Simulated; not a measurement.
# C (Fd-3m):H_i (10-fold void), thermodynamic levels from a 128-atom cell

Wanted: the transition levels of a hydrogen interstitial in C (Fd-3m), from a cell of 128 host atoms with 1 H put in.

Program: an electronic-structure code. Level of theory: place-levels on HSE06 runs: charge-transition levels and formation energies with image-charge correction and potential alignment at the atomic sites; PAW set soft_1. Results are calculated unless marked as measured.

Experimental background.

For C, diamond (bulk crystal), “Enhanced Electron Emission Performance and Air‐Surface Stability in ScO‐Terminated Diamond for Thermionic Energy Converters” (2024, pmc:11600692) quotes earlier work: band gap (experimental band gap used as input) 5.47 eV [Literature experimental gap used as input, no source or temperature given; indirect gap …].

In doubt: a hybrid run on one k-point (in some of the runs), which bears on gaps, levels and energies.

### 1. The starting structure

The cell holds 129 atoms: 128 C and 1 H. Its edges and angles: a = 10.052 Å, b = 10.052 Å, c = 10.052 Å, α = 60.0°, β = 60.0°, γ = 60.0°. It derives from C (space group Fd-3m). Nearest the centre at fractional (0.188, 0.688, 0.688): H129 at 0.00 Å, C61 at 1.54 Å, C55 at 1.54 Å, C31 at 1.54 Å, C63 at 1.54 Å, C54 at 1.78 Å, C56 at 1.78 Å, C62 at 1.78 Å.

Screening for the image-charge correction: ε∞ = 5.87, ε0 = 5.87, from a response run on this crystal (DFPT, PBEsol) at that run's own cell.

The cell's shortest repeat is 10.1 Å.

### 2. What was run first

Levels follow from differences of total energies between charge states, each relaxed by itself.

Each atom starts 0.05 Å or so off its site in a random direction: a symmetric start keeps its symmetry, and would miss off-centre moves and Jahn–Teller distortions. Forces are taken at one point at (¼, ¼, ¼). The cell holds 1 electron more than the neutral one, with a uniform background that keeps it neutral on the whole.

One of the inputs; charge, spin and start change from state to state.

Contents of qm1.relax/input.yaml:

```yaml
crystal:
  lattice:
    - [0.0, 1.77688093, 1.77688093]
    - [1.77688093, 0.0, 1.77688093]
    - [1.77688093, 1.77688093, 0.0]
  atoms:
    - { symbol: C, position: [0.0, 0.0, 0.0] }
    - { symbol: C, position: [0.25, 0.25, 0.25] }
  supercell: [4, 4, 4]
  defects: [{ interstitial: { symbol: H, position: [0.1875, 0.6875, 0.6875] } }]
total_charge: -1
basis:
  ecutwfc: 420
  xc_grid: 2
hamiltonian:
  xc: pbesol
  pseudopotentials: { kind: paw, paw: { folder: soft_1 }, xc_functional: pbe }
kpoints:
  mp_grid: { grid: [1, 1, 1], shift: [0.25, 0.25, 0.25] }
scf:
  occupations: { method: fixed }
  max_iter: 100
output:
  forces: true
  charged_corrections:
    epsilon: 5.87
    static_epsilon: 5.87
    defect_position: [0.1875, 0.6875, 0.6875]
relax:
  f_tol: 0.02
  max_steps: 60
  random_displacement: { amplitude: 0.05, seed: 17 }
checkpoint:
  write: "../qm1.relax.run"
  compress: false
  write_wavefunctions: true
  write_every: 100000
```

Command:

```console
$ dft run input.yaml --threads 8 --pin off --max-ram 18841MiB --backend cpu --events-out ev --progress --plain --runs-dir out
```

Exact exchange opens the gap and lessens the self-interaction that spreads bound carriers; this run is a single point that starts from the saved hybrid relaxation.

The run of this state that the levels use, under HSE06:

Contents of qm1.hybq/input.yaml:

```yaml
crystal:
  checkpoint: "../qm1.hrelax.run"
  host: checkpoint
total_charge: -1
basis:
  ecutwfc: 420
  xc_grid: 2
hamiltonian:
  xc: hse06
  pseudopotentials: { kind: paw, paw: { folder: soft_1 } }
kpoints:
  mp_grid: { grid: [1, 1, 1], shift: [0.25, 0.25, 0.25] }
scf:
  occupations: { method: fixed }
  max_iter: 100
output:
  forces: true
  charged_corrections:
    epsilon: 5.87
    static_epsilon: 5.87
    defect_position: [0.1875, 0.6875, 0.6875]
  eigenvalues: true
  eigenstates: { localisation: true }
  populations: true
checkpoint:
  read: "../qm1.hrelax.run"
  write: "../qm1.hybq.run"
  compress: false
  write_wavefunctions: false
  write_every: 100000
```

Relaxations under PBEsol at one point at (¼, ¼, ¼); times on 8 threads of Arm Neoverse V2, shared host:

```tsv
charge	moment (μB)	occupations	outcome	steps	largest displacement against the far atoms (Å)	time
−1	0	fixed	converged	9	0.04	48 s
0	1	fixed	converged	7	0.03	85 s
+1	0	fixed	converged	13	1.01	74 s
```

Relaxations under HSE06 at one point at (¼, ¼, ¼); times on 8 threads of Arm Neoverse V2, shared host:

```tsv
charge	moment (μB)	occupations	outcome	steps	largest displacement against the far atoms (Å)	time
−1	0	fixed	converged	2	0.04	4.8 min
0	1	fixed	converged	3	0.03	14 min
+1	0	fixed	converged	7	1.07	14 min
```

Single points under HSE06 at one point at (¼, ¼, ¼); times on 8 threads of Arm Neoverse V2, shared host:

```tsv
charge	moment (μB)	occupations	outcome	time
−1	0	fixed	converged	1.8 min
0	1	fixed	converged	3.9 min
+1	0	fixed	converged	1.8 min
```

Distances (Å) from H129 to the nearest atoms after relaxation with HSE06:

```tsv
charge	moment (μB)	1.	2.	3.	4.	5.	6.
−1	0	C 1.49	C 1.49	C 1.50	C 1.55	C 1.79	C 1.79
0	1	C 1.55	C 1.55	C 1.55	C 1.55	C 1.80	C 1.80
+1	0	C 1.14	C 1.16	C 1.63	C 1.73	C 2.01	C 2.05
```

### 3. place-levels, HSE06

A charged cell interacts with its images and the background, and its potential has another zero than the host's. place-levels removes the first by a point-charge model, screened by the static dielectric constant since the ions have relaxed around the charge, and the second by comparing potentials at atoms far from the defect.

The host is a run of the defect-free crystal in the same cutoffs, grids and k-points, so that basis and sampling errors cancel in part in the differences. The host is run in a cell of 2 atoms on a matching mesh. Its band edges are searched through the zone by a band path, so the gap is smaller than, or equal to, that on the mesh. Chemical potentials are energies per atom of H (H2 molecule), run with the same functional and cutoff.

Contents of levels.hybq.yaml:

```yaml
host:
  run: host.hybq.run
states: [qm1.hybq.run, q0_M1.hybq.run, qp1.hybq.run]
geometry_from:
  qm1.hybq.run: qm1.hrelax.run
  q0_M1.hybq.run: q0_M1.hrelax.run
  qp1.hybq.run: qp1.hrelax.run
  host.hybq.run: host.hrelax.run
chemical_potentials:
  H:
    energy: -15.897342
    dataset: "<sha256 of the dataset>"
```

Command:

```console
$ dft place-levels levels.hybq.yaml -- --threads 8 --pin off --max-ram 18841MiB
```

Numbers of over 12 decimals in the logs are rounded to 6 here.

What it wrote:

```text
[... repeated set-up lines and file paths are left out, and long positions are rounded to six places ...]
(+1/0) 2.686 eV above the valence edge, 2.600 eV under the conduction edge
(0/-1) 4.288 eV above the valence edge, 0.998 eV under the conduction edge
formation energy of charge +1: +3.664 eV with the Fermi level at the valence edge
formation energy of charge 0: +6.350 eV with the Fermi level at the valence edge
formation energy of charge -1: +10.638 eV with the Fermi level at the valence edge
  edges by hse06, gap 5.286 eV; the host is sampled to repeats of 10.05 Å
  the defect's cells are sampled to repeats of 10.05 Å, like sampling
  charge +1: -32134.2446 eV with its correction of +0.426 eV, at epsilon 5.87, aligned at sites: +0.0044 eV, mean over 46 atomic sites at or beyond 5.03 Å from the defect at [0.1875, 0.6875, 0.6875], with +0.000001 for the charge's moments and without [...]
  charge 0: +0.000 eV for its dipole among its images, +0.000 omitted
  charge -1: -32101.3332 eV with its correction of +0.325 eV, at epsilon 5.87, aligned at sites: +0.0702 eV, mean over 46 atomic sites at or beyond 5.03 Å from the defect at [0.1875, 0.6875, 0.6875], with +0.000000 for the charge's moments and without [...]
  of the host: (host) hybrid's levels can ripple along a path where its exchange mesh is coarse, and an extremum then takes the crest, of which none of its warnings tells: converge the edges in the exchange mesh (kpoints.mp_grid)
  of states[2] (qp1.hybq.run): how wide its charge is, is not read beside other atoms or cores, and a band state would take no correction. [...]
  of states[1] (q0_M1.hybq.run): stability_check_not_made; of the run under geometry_from: stability_check_not_made
  of states[0] (qm1.hybq.run): how wide its charge is, is not read beside other atoms or cores, and a band state would take no correction. [...]
```

The job ended after 0.18 s (8 threads of Arm Neoverse V2, shared host).

Levels between the charges placed, in eV above the valence top:

```tsv
	gap (eV)	(+1/0)	(0/−1)
HSE06	5.29	2.69	4.29
```

Corrections by state:

```tsv
charge	moment (μB)	image terms and alignment (eV)	band filling (eV)	ε used	over the lowest of its charge, as the program ranks them, band filling apart (eV)
+1	0.0	0.426	-	5.87	0.000
0	1.0	0.000	-	-	0.000
−1	0.0	0.325	-	5.87	0.000
```

From the program's caveats on the states, each cut to its opening words:

- charge +1, −1: how wide its charge is, is not read beside other atoms or cores, and a band state would take no correction
- charge 0 (1 μB): flagged: stability check not made

Chemical potentials of the elements' reference phases, run alike. Formation energies (elemental references), with the Fermi level at the valence top and at the conduction bottom (gap 5.29 eV):

```tsv
charge	at valence top (eV)	at conduction bottom (eV)	correction included (eV)
+1	3.66	8.95	0.43
0	6.35	6.35	0.00
−1	10.64	5.35	0.33
```

```
Fermi level (eV)  lowest formation energy (eV)
            0.00                          3.66
            0.48                          4.14
            0.96                          4.62
            1.44                          5.10
            1.92                          5.58
            2.40                          6.07
            2.89                          6.35
            3.37                          6.35
            3.85                          6.35
            4.33                          6.31
            4.81                          5.83
            5.29                          5.35
```

The lowest state changes at 2.69 eV (+1/0) and 4.29 eV (0/−1) above the valence top.

### 4. Summary of results

```yaml
gap_of_the_host: 5.29 eV (HSE06)
level_plus_1_over_0: 2.69 eV above the valence top
level_0_minus_1: 4.29 eV above the valence top
lowest_of_the_charges_placed_just_above_the_valence_top_0p02_ev: +1
lowest_of_the_charges_placed_just_below_the_conduction_bottom_0p02_ev: −1
lowest_formation_energy_at_mid_gap_of_the_charges_run_elemental_references: 6.31 eV
```

In words: Of the charges placed (−1, 0 and +1), the lowest changes at 2.69 eV (+1/0) and 4.29 eV (0/−1) above the valence top, in a gap of 5.29 eV. Charges above +1 and below −1 were not placed, so these runs say nothing of levels that involve them. States placed: +1 at 0 μB; 0 at 1 μB; −1 at 0 μB. Other spin states or structures, where not listed, weren't placed. At charge +1 the atom put in ends up to 1.1 Å from its starting place, so the name tells the start alone and the levels can join different sites. H is taken at its element; compounds, which aren't counted here, bound the chemical potentials and would shift these formation energies. At these k-points the host's energy lies 0.034 eV an atom over its dense-mesh value, so formation energies, which change the electron count of bands, can be off by tenths of an eV. Keep in mind: one k-point off the zone centre stands for the whole zone.

Comparison with the measured values:

```
                             quantity  measured            HSE06
band gap (least gap of the host) (eV)      5.47  5.29 (-0.18 eV)
```

Measured values from pmc:11600692 (2024).

Verdict: The band gap is off by -0.18 eV. Zero-point and thermal motion shift the measured gap.

[Logs are printed without paths, hosts, clocks, repeated set-up lines and the standing remarks that a program may print on its own settings, such as how far it seeks lower states.]

[Hosts, paths, dates, database ids (printed as entryN), source tags and the programs' standing remarks are cut or masked in the printed files.]

[Where a table of states has a column of steps, it counts the stored structures, which are thinned; the runs took as many ionic steps or more.]

[A defect's name tells the site on which it was built; relaxed atoms can leave that site.]

[For some hosts the program warned that the k-mesh of the response run may be too coarse for force constants and the static dielectric constant; such warnings are not shown here.]
